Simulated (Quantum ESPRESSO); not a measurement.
## CrSe2: a ladder in the plane-wave cutoff

Two starts of CrSe2 are run at each rung of the plane-wave cutoff.

Main program and level: Quantum ESPRESSO 7.5; PBE; plane waves with GBRV 1.5 PBE potentials, no spin-orbit coupling (settings of the first rung).

## 1. The structure

Symmetry: P-3m1, No. 164, trigonal system. The conventional cell has a = 3.528 Å, b = 3.528 Å, c = 5.773 Å, α = 90.00°, β = 90.00°, γ = 120.00°. Nearest to Cr lie 6 Se at 2.49 Å. Nearest to Se lie 3 Cr at 2.49 Å. Farther neighbours and most contacts between anions are not listed.

The cell comes from Materials Project 2023-11-01, a database of computed structures, and need not be the stable phase.

## 2. Rung 1, start ferro +

Input file pw.in:

```
&CONTROL
  calculation = 'scf'
  prefix = 'pwscf'
  outdir = './tmp'
  pseudo_dir = './pseudo'
  disk_io = 'nowf'
/
&SYSTEM
  ibrav = 0
  celldm(1) = 8
  nat = 3
  ntyp = 2
  ecutwfc = 18
  ecutrho = 126
  nbnd = 22
  occupations = 'smearing'
  smearing = 'fd'
  degauss = 0.00734986
  nspin = 2
  starting_magnetization(1) = 0.2143
  starting_magnetization(2) = 0
/
&ELECTRONS
  conv_thr = 6d-09
  electron_maxstep = 150
  mixing_beta = 0.3
/
ATOMIC_SPECIES
Cr     51.9961 cr_pbe_v1.5.uspp.F.UPF
Se     78.9710 se_pbe_v1.uspp.F.UPF
CELL_PARAMETERS alat
   0.8333847648077    0.0000000000000    0.0000000000000
  -0.4166923824039    0.7217323774408    0.0000000000000
   0.0000000000000    0.0000000000000    1.3636799600999
ATOMIC_POSITIONS crystal
Cr      0.0000000000    0.0000000000    0.0000000000
Se      0.6666666700    0.3333333300    0.7528510100
Se      0.3333333300    0.6666666700    0.2471489900
K_POINTS automatic
8 8 4 0 0 0
```

The run is started by

```console
OMP_NUM_THREADS=1 mpirun -n 2 pw.x -nk 2 -in pw.in > pw.out
```

What it wrote:

```text
Program PWSCF v.7.5 starts

     Message from routine setup:
     using ibrav=0 with symmetry is DISCOURAGED, use correct ibrav instead

     K-points division:     npool     =       2
     Subspace diagonalization in iterative solution of the eigenvalue problem:

     bravais-lattice index     =            0
     lattice parameter (alat)  =       8.0000  a.u.
     unit-cell volume          =     419.9564 (a.u.)^3
     number of atoms/cell      =            3
     number of atomic types    =            2
     number of electrons       =        26.00
     number of Kohn-Sham states=           22
     kinetic-energy cutoff     =      18.0000  Ry
     charge density cutoff     =     126.0000  Ry
     scf convergence threshold =      6.0E-09
     mixing beta               =       0.3000
     number of iterations used =            8  plain     mixing
     Exchange-correlation= SLA  PW   PBE  PBE
                           (   1   4   3   4   0   0   0)

     celldm(1)=   8.000000  celldm(2)=   0.000000  celldm(3)=   0.000000
     celldm(4)=   0.000000  celldm(5)=   0.000000  celldm(6)=   0.000000

     crystal axes: (cart. coord. in units of alat)
               a(1) = (   0.833385   0.000000   0.000000 )
               a(2) = (  -0.416692   0.721732   0.000000 )
               a(3) = (   0.000000   0.000000   1.363680 )

     reciprocal axes: (cart. coord. in units 2 pi/alat)
               b(1) = (  1.199926  0.692778 -0.000000 )
               b(2) = (  0.000000  1.385555  0.000000 )
               b(3) = (  0.000000 -0.000000  0.733310 )

     PseudoPot. # 1 for Cr read from file:
     cr_pbe_v1.5.uspp.F.UPF
     Pseudo is Ultrasoft + core correction, Zval = 14.0

     PseudoPot. # 2 for Se read from file:
     se_pbe_v1.uspp.F.UPF
     Pseudo is Ultrasoft + core correction, Zval =  6.0

     atomic species   valence    mass     pseudopotential
     Cr               14.00    51.99610     Cr( 1.00)
     Se                6.00    78.97100     Se( 1.00)

     Starting magnetic structure
     atomic species   magnetization
     Cr              0.214
     Se              0.000

     12 Sym. Ops., with inversion, found

   Cartesian axes

     site n.     atom                  positions (alat units)
         1        Cr     tau(   1) = (   0.0000000   0.0000000   0.0000000  )
         2        Se     tau(   2) = (   0.4166924   0.2405775   1.0266478  )
         3        Se     tau(   3) = (  -0.0000000   0.4811549   0.3370321  )

     number of k points=    35  Fermi-Dirac smearing, width (Ry)=  0.0073
                       cart. coord. in units 2pi/alat
        k(    1) = (   0.0000000   0.0000000   0.0000000), wk =   0.0039062
        k(    2) = (   0.0000000   0.0000000   0.1833275), wk =   0.0078125
        k(    3) = (   0.0000000   0.0000000  -0.3666549), wk =   0.0039062
        k(    4) = (   0.0000000   0.1731944   0.0000000), wk =   0.0234375
        k(    5) = (   0.0000000   0.1731944   0.1833275), wk =   0.0234375
        [... 30 further k-points ...]

     Dense  grid:     9957 G-vectors     FFT dimensions: (  24,  24,  40)

     Smooth grid:     4271 G-vectors     FFT dimensions: (  18,  18,  30)

     Check: negative core charge=   -0.000062
     Generating pointlists ...
     new r_m :   0.2423 (alat units)  1.9386 (a.u.) for type    1
     new r_m :   0.2423 (alat units)  1.9386 (a.u.) for type    2

     Initial potential from superposition of free atoms

     starting charge      24.9998, renormalised to      26.0000

     negative rho (up, down):  3.458E-03 2.228E-03
     Starting wfcs are   18 randomized atomic wfcs +    4 random wfcs

     Self-consistent Calculation

     iteration #  1     ecut=    18.00 Ry     beta= 0.30
     Davidson diagonalization with overlap
     ethr =  1.00E-02,  avg # of iterations =  4.7

     negative rho (up, down):  3.850E-03 3.642E-03

     total energy              =    -260.56717051 Ry
     estimated scf accuracy    <       2.91221474 Ry

     total magnetization       =     1.64 Bohr mag/cell
     absolute magnetization    =     1.77 Bohr mag/cell

     iteration #  2     ecut=    18.00 Ry     beta= 0.30
     Davidson diagonalization with overlap
     ethr =  1.00E-02,  avg # of iterations =  2.0

     negative rho (up, down):  3.199E-03 3.577E-03

     total energy              =    -260.35287135 Ry
     estimated scf accuracy    <       8.59060138 Ry

     total magnetization       =     1.20 Bohr mag/cell
     absolute magnetization    =     1.32 Bohr mag/cell

     [... further iterations left out ...]

     iteration # 14     ecut=    18.00 Ry     beta= 0.30
     Davidson diagonalization with overlap
     ethr =  4.68E-10,  avg # of iterations =  2.0

     negative rho (up, down):  1.238E-03 6.548E-03

     total energy              =    -261.26608917 Ry
     estimated scf accuracy    <       0.00000002 Ry

     total magnetization       =     2.18 Bohr mag/cell
     absolute magnetization    =     3.04 Bohr mag/cell

     iteration # 15     ecut=    18.00 Ry     beta= 0.30
     Davidson diagonalization with overlap
     ethr =  8.05E-11,  avg # of iterations =  2.0

     negative rho (up, down):  1.229E-03 6.545E-03

     Magnetic moment per site  (integrated on atomic sphere of radius R)
     atom   1 (R=0.242)  charge= 12.1285  magn=  2.3902
     atom   2 (R=0.242)  charge=  3.6837  magn= -0.1543
     atom   3 (R=0.242)  charge=  3.6837  magn= -0.1543

     End of self-consistent calculation

     [... lines left out ...]
     the Fermi energy is     7.9279 ev

!    total energy              =    -261.26609546 Ry
     estimated scf accuracy    <          2.7E-10 Ry
     smearing contrib. (-TS)   =      -0.00562268 Ry
     internal energy E=F+TS    =    -261.26047278 Ry

     The total energy is F=E-TS. E is the sum of the following terms:
     one-electron contribution =    -137.80251114 Ry
     hartree contribution      =      77.51994644 Ry
     xc contribution           =     -81.46967414 Ry
     ewald contribution        =    -119.50823394 Ry

     total magnetization       =     2.18 Bohr mag/cell
     absolute magnetization    =     3.04 Bohr mag/cell

     convergence has been achieved in  15 iterations

=------------------------------------------------------------------------------=
   JOB DONE.
=------------------------------------------------------------------------------=
```

Run time: 8.5 s. Hardware: 2 MPI ranks of INTEL XEON PLATINUM 8581C at 2.10GHz (Emerald Rapids), shared host; peak memory 0.16 GiB; 17 s of CPU time.

Spin moment in the atom's sphere by atom:

| atom | spin moment in the atom's sphere (μB) |
| --- | --- |
| Cr1 | 2.39 |
| Se2 | -0.15 |
| Se3 | -0.15 |

Numbers from this step:

| Item | Value |
| --- | --- |
| magnetization | 2.177 μB |
| final state | ferromagnetic |

## 3. Rung 1, start antiferro q=(0,1/2,1/2) +-

The wavevector q is in fractions of the reciprocal vectors of the crystal's primitive cell, as the cells of these inputs are built from it; moments change sign between cells as cos(2π q·R).

Input file pw.in:

```
&CONTROL
  calculation = 'scf'
  prefix = 'pwscf'
  outdir = './tmp'
  pseudo_dir = './pseudo'
  disk_io = 'nowf'
/
&SYSTEM
  ibrav = 0
  celldm(1) = 8
  nat = 6
  ntyp = 3
  ecutwfc = 18
  ecutrho = 126
  nbnd = 36
  occupations = 'smearing'
  smearing = 'fd'
  degauss = 0.00734986
  nspin = 2
  starting_magnetization(1) = 0.2143
  starting_magnetization(2) = -0.2143
  starting_magnetization(3) = 0
/
&ELECTRONS
  conv_thr = 1.2d-08
  electron_maxstep = 150
  mixing_beta = 0.3
/
ATOMIC_SPECIES
Cr1    51.9961 cr_pbe_v1.5.uspp.F.UPF
Cr2    51.9961 cr_pbe_v1.5.uspp.F.UPF
Se     78.9710 se_pbe_v1.uspp.F.UPF
CELL_PARAMETERS alat
   0.8333847648077    0.0000000000000    0.0000000000000
  -0.8333847648077    1.4434647548815    0.0000000000000
  -0.4166923824039    0.7217323774408    1.3636799600999
ATOMIC_POSITIONS crystal
Cr1     0.0000000000    0.0000000000    0.0000000000
Cr2     0.0000000000    0.5000000000    0.0000000000
Se      0.6666666700    0.7902411600    0.7528510100
Se      0.6666666700    0.2902411600    0.7528510100
Se      0.3333333300    0.2097588400    0.2471489900
Se      0.3333333300    0.7097588400    0.2471489900
K_POINTS automatic
8 4 4 0 0 0
```

What it wrote:

```text
     [... lines left out ...]
Program PWSCF v.7.5 starts
     [... lines left out ...]
     number of atoms/cell      =            6
     [... lines left out ...]
     number of electrons       =        52.00
     number of Kohn-Sham states=           36
     kinetic-energy cutoff     =      18.0000  Ry
     charge density cutoff     =     126.0000  Ry
     scf convergence threshold =      1.2E-08
     [... lines left out ...]
      4 Sym. Ops., with inversion, found
     [... lines left out ...]
     number of k points=    56  Fermi-Dirac smearing, width (Ry)=  0.0073
     [... lines left out ...]
     iteration # 17     ecut=    18.00 Ry     beta= 0.30
     [... lines left out ...]
     Magnetic moment per site  (integrated on atomic sphere of radius R)
     atom   1 (R=0.242)  charge= 12.1293  magn=  2.2591
     atom   2 (R=0.242)  charge= 12.1292  magn= -2.2591
     atom   3 (R=0.242)  charge=  3.6798  magn=  0.0170
     atom   4 (R=0.242)  charge=  3.6798  magn= -0.0170
     atom   5 (R=0.242)  charge=  3.6798  magn=  0.0170
     atom   6 (R=0.242)  charge=  3.6798  magn= -0.0170
     [... lines left out ...]
     the Fermi energy is     7.8789 ev
!    total energy              =    -522.53897366 Ry
     estimated scf accuracy    <       0.00000001 Ry
     smearing contrib. (-TS)   =      -0.01142253 Ry
     [... lines left out ...]
     total magnetization       =    -0.00 Bohr mag/cell
     absolute magnetization    =     5.33 Bohr mag/cell
     convergence has been achieved in  17 iterations
```

It took 44 s on 2 MPI ranks; peak memory 0.27 GiB; 88 s of CPU time.

Spin moment in the atom's sphere by atom:

| atom | spin moment in the atom's sphere (μB) |
| --- | --- |
| Cr1 | 2.26 |
| Cr2 | -2.26 |
| Se3 | 0.02 |
| Se4 | -0.02 |
| Se5 | 0.02 |
| Se6 | -0.02 |

This step gave:

```yaml
magnetization: 0 μB
final_state: antiferromagnetic
```

## 4. Rung 2, start ferro +

Input file pw.in:

```
&CONTROL
  calculation = 'scf'
  prefix = 'pwscf'
  outdir = './tmp'
  pseudo_dir = './pseudo'
  disk_io = 'nowf'
/
&SYSTEM
  ibrav = 0
  celldm(1) = 8
  nat = 3
  ntyp = 2
  ecutwfc = 24
  ecutrho = 168
  nbnd = 22
  occupations = 'smearing'
  smearing = 'fd'
  degauss = 0.00734986
  nspin = 2
  starting_magnetization(1) = 0.2143
  starting_magnetization(2) = 0
/
&ELECTRONS
  conv_thr = 6d-09
  electron_maxstep = 150
  mixing_beta = 0.3
/
ATOMIC_SPECIES
Cr     51.9961 cr_pbe_v1.5.uspp.F.UPF
Se     78.9710 se_pbe_v1.uspp.F.UPF
CELL_PARAMETERS alat
   0.8333847648077    0.0000000000000    0.0000000000000
  -0.4166923824039    0.7217323774408    0.0000000000000
   0.0000000000000    0.0000000000000    1.3636799600999
ATOMIC_POSITIONS crystal
Cr      0.0000000000    0.0000000000    0.0000000000
Se      0.6666666700    0.3333333300    0.7528510100
Se      0.3333333300    0.6666666700    0.2471489900
K_POINTS automatic
8 8 4 0 0 0
```

What it wrote:

```text
     [... lines left out ...]
Program PWSCF v.7.5 starts
     [... lines left out ...]
     number of atoms/cell      =            3
     [... lines left out ...]
     number of electrons       =        26.00
     number of Kohn-Sham states=           22
     kinetic-energy cutoff     =      24.0000  Ry
     charge density cutoff     =     168.0000  Ry
     scf convergence threshold =      6.0E-09
     [... lines left out ...]
     12 Sym. Ops., with inversion, found
     [... lines left out ...]
     number of k points=    35  Fermi-Dirac smearing, width (Ry)=  0.0073
     [... lines left out ...]
     iteration # 13     ecut=    24.00 Ry     beta= 0.30
     [... lines left out ...]
     Magnetic moment per site  (integrated on atomic sphere of radius R)
     atom   1 (R=0.242)  charge= 12.0875  magn=  2.4413
     atom   2 (R=0.242)  charge=  3.6780  magn= -0.1762
     atom   3 (R=0.242)  charge=  3.6780  magn= -0.1762
     [... lines left out ...]
     the Fermi energy is     7.8312 ev
!    total energy              =    -262.63108692 Ry
     estimated scf accuracy    <          1.1E-10 Ry
     smearing contrib. (-TS)   =      -0.00440269 Ry
     [... lines left out ...]
     total magnetization       =     2.21 Bohr mag/cell
     absolute magnetization    =     3.19 Bohr mag/cell
     convergence has been achieved in  13 iterations
```

The job ended after 11 s (2 MPI ranks; peak memory 0.19 GiB).

Numbers from this step:

* magnetization: 2.207 μB
* final state: ferromagnetic
* largest moment: 2.441 μB

## 5. Rung 2, start antiferro q=(0,1/2,1/2) +-

Input file pw.in:

```
&CONTROL
  calculation = 'scf'
  prefix = 'pwscf'
  outdir = './tmp'
  pseudo_dir = './pseudo'
  disk_io = 'nowf'
/
&SYSTEM
  ibrav = 0
  celldm(1) = 8
  nat = 6
  ntyp = 3
  ecutwfc = 24
  ecutrho = 168
  nbnd = 36
  occupations = 'smearing'
  smearing = 'fd'
  degauss = 0.00734986
  nspin = 2
  starting_magnetization(1) = 0.2143
  starting_magnetization(2) = -0.2143
  starting_magnetization(3) = 0
/
&ELECTRONS
  conv_thr = 1.2d-08
  electron_maxstep = 150
  mixing_beta = 0.3
/
ATOMIC_SPECIES
Cr1    51.9961 cr_pbe_v1.5.uspp.F.UPF
Cr2    51.9961 cr_pbe_v1.5.uspp.F.UPF
Se     78.9710 se_pbe_v1.uspp.F.UPF
CELL_PARAMETERS alat
   0.8333847648077    0.0000000000000    0.0000000000000
  -0.8333847648077    1.4434647548815    0.0000000000000
  -0.4166923824039    0.7217323774408    1.3636799600999
ATOMIC_POSITIONS crystal
Cr1     0.0000000000    0.0000000000    0.0000000000
Cr2     0.0000000000    0.5000000000    0.0000000000
Se      0.6666666700    0.7902411600    0.7528510100
Se      0.6666666700    0.2902411600    0.7528510100
Se      0.3333333300    0.2097588400    0.2471489900
Se      0.3333333300    0.7097588400    0.2471489900
K_POINTS automatic
8 4 4 0 0 0
```

What it wrote:

```text
     [... lines left out ...]
Program PWSCF v.7.5 starts
     [... lines left out ...]
     number of atoms/cell      =            6
     [... lines left out ...]
     number of electrons       =        52.00
     number of Kohn-Sham states=           36
     kinetic-energy cutoff     =      24.0000  Ry
     charge density cutoff     =     168.0000  Ry
     scf convergence threshold =      1.2E-08
     [... lines left out ...]
      4 Sym. Ops., with inversion, found
     [... lines left out ...]
     number of k points=    56  Fermi-Dirac smearing, width (Ry)=  0.0073
     [... lines left out ...]
     iteration # 14     ecut=    24.00 Ry     beta= 0.30
     [... lines left out ...]
     Magnetic moment per site  (integrated on atomic sphere of radius R)
     atom   1 (R=0.242)  charge= 12.0867  magn=  2.3314
     atom   2 (R=0.242)  charge= 12.0867  magn= -2.3314
     atom   3 (R=0.242)  charge=  3.6749  magn=  0.0268
     atom   4 (R=0.242)  charge=  3.6749  magn= -0.0268
     atom   5 (R=0.242)  charge=  3.6749  magn=  0.0268
     atom   6 (R=0.242)  charge=  3.6749  magn= -0.0268
     [... lines left out ...]
     the Fermi energy is     7.8376 ev
!    total energy              =    -525.25105415 Ry
     estimated scf accuracy    <          3.3E-09 Ry
     smearing contrib. (-TS)   =      -0.01023256 Ry
     [... lines left out ...]
     total magnetization       =     0.00 Bohr mag/cell
     absolute magnetization    =     5.56 Bohr mag/cell
     convergence has been achieved in  14 iterations
```

Wall time 72 s (2 MPI ranks); peak memory 0.35 GiB.

This step gave:

- magnetization: 0 μB
- final state: antiferromagnetic
- largest moment: 2.331 μB

## 6. Rung 3, start ferro +

Input file pw.in:

```
&CONTROL
  calculation = 'scf'
  prefix = 'pwscf'
  outdir = './tmp'
  pseudo_dir = './pseudo'
  disk_io = 'nowf'
/
&SYSTEM
  ibrav = 0
  celldm(1) = 8
  nat = 3
  ntyp = 2
  ecutwfc = 32
  ecutrho = 224
  nbnd = 22
  occupations = 'smearing'
  smearing = 'fd'
  degauss = 0.00734986
  nspin = 2
  starting_magnetization(1) = 0.2143
  starting_magnetization(2) = 0
/
&ELECTRONS
  conv_thr = 6d-09
  electron_maxstep = 150
  mixing_beta = 0.3
/
ATOMIC_SPECIES
Cr     51.9961 cr_pbe_v1.5.uspp.F.UPF
Se     78.9710 se_pbe_v1.uspp.F.UPF
CELL_PARAMETERS alat
   0.8333847648077    0.0000000000000    0.0000000000000
  -0.4166923824039    0.7217323774408    0.0000000000000
   0.0000000000000    0.0000000000000    1.3636799600999
ATOMIC_POSITIONS crystal
Cr      0.0000000000    0.0000000000    0.0000000000
Se      0.6666666700    0.3333333300    0.7528510100
Se      0.3333333300    0.6666666700    0.2471489900
K_POINTS automatic
8 8 4 0 0 0
```

What it wrote:

```text
     [... lines left out ...]
Program PWSCF v.7.5 starts
     [... lines left out ...]
     number of atoms/cell      =            3
     [... lines left out ...]
     number of electrons       =        26.00
     number of Kohn-Sham states=           22
     kinetic-energy cutoff     =      32.0000  Ry
     charge density cutoff     =     224.0000  Ry
     scf convergence threshold =      6.0E-09
     [... lines left out ...]
     12 Sym. Ops., with inversion, found
     [... lines left out ...]
     number of k points=    35  Fermi-Dirac smearing, width (Ry)=  0.0073
     [... lines left out ...]
     iteration # 12     ecut=    32.00 Ry     beta= 0.30
     [... lines left out ...]
     Magnetic moment per site  (integrated on atomic sphere of radius R)
     atom   1 (R=0.242)  charge= 12.0855  magn=  2.4233
     atom   2 (R=0.242)  charge=  3.6770  magn= -0.1741
     atom   3 (R=0.242)  charge=  3.6770  magn= -0.1741
     [... lines left out ...]
     the Fermi energy is     7.8467 ev
!    total energy              =    -262.79797656 Ry
     estimated scf accuracy    <          2.7E-09 Ry
     smearing contrib. (-TS)   =      -0.00443131 Ry
     [... lines left out ...]
     total magnetization       =     2.20 Bohr mag/cell
     absolute magnetization    =     3.17 Bohr mag/cell
     convergence has been achieved in  12 iterations
```

Run time: 14 s. Hardware: 2 MPI ranks; peak memory 0.24 GiB; 28 s of CPU time.

This step gave:

```
magnetization  : 2.196 μB
final state    : ferromagnetic
largest moment : 2.423 μB
```

(Part 1 of 2 ends here.)

[Logs and program files are shortened in this print: banners, set-up blocks, solver, clock and traceback lines can be left out without a mark of their own.]

[Logs are printed without paths, hosts, clocks, repeated set-up lines and the standing remarks that a program may print on its own settings, such as how far it seeks lower states.]

[Hosts, paths, dates, database ids (printed as entryN), source tags and the programs' standing remarks are cut or masked in the printed files.]

[Where a cell is said to come from a database of computed structures, the database is the Materials Project.]
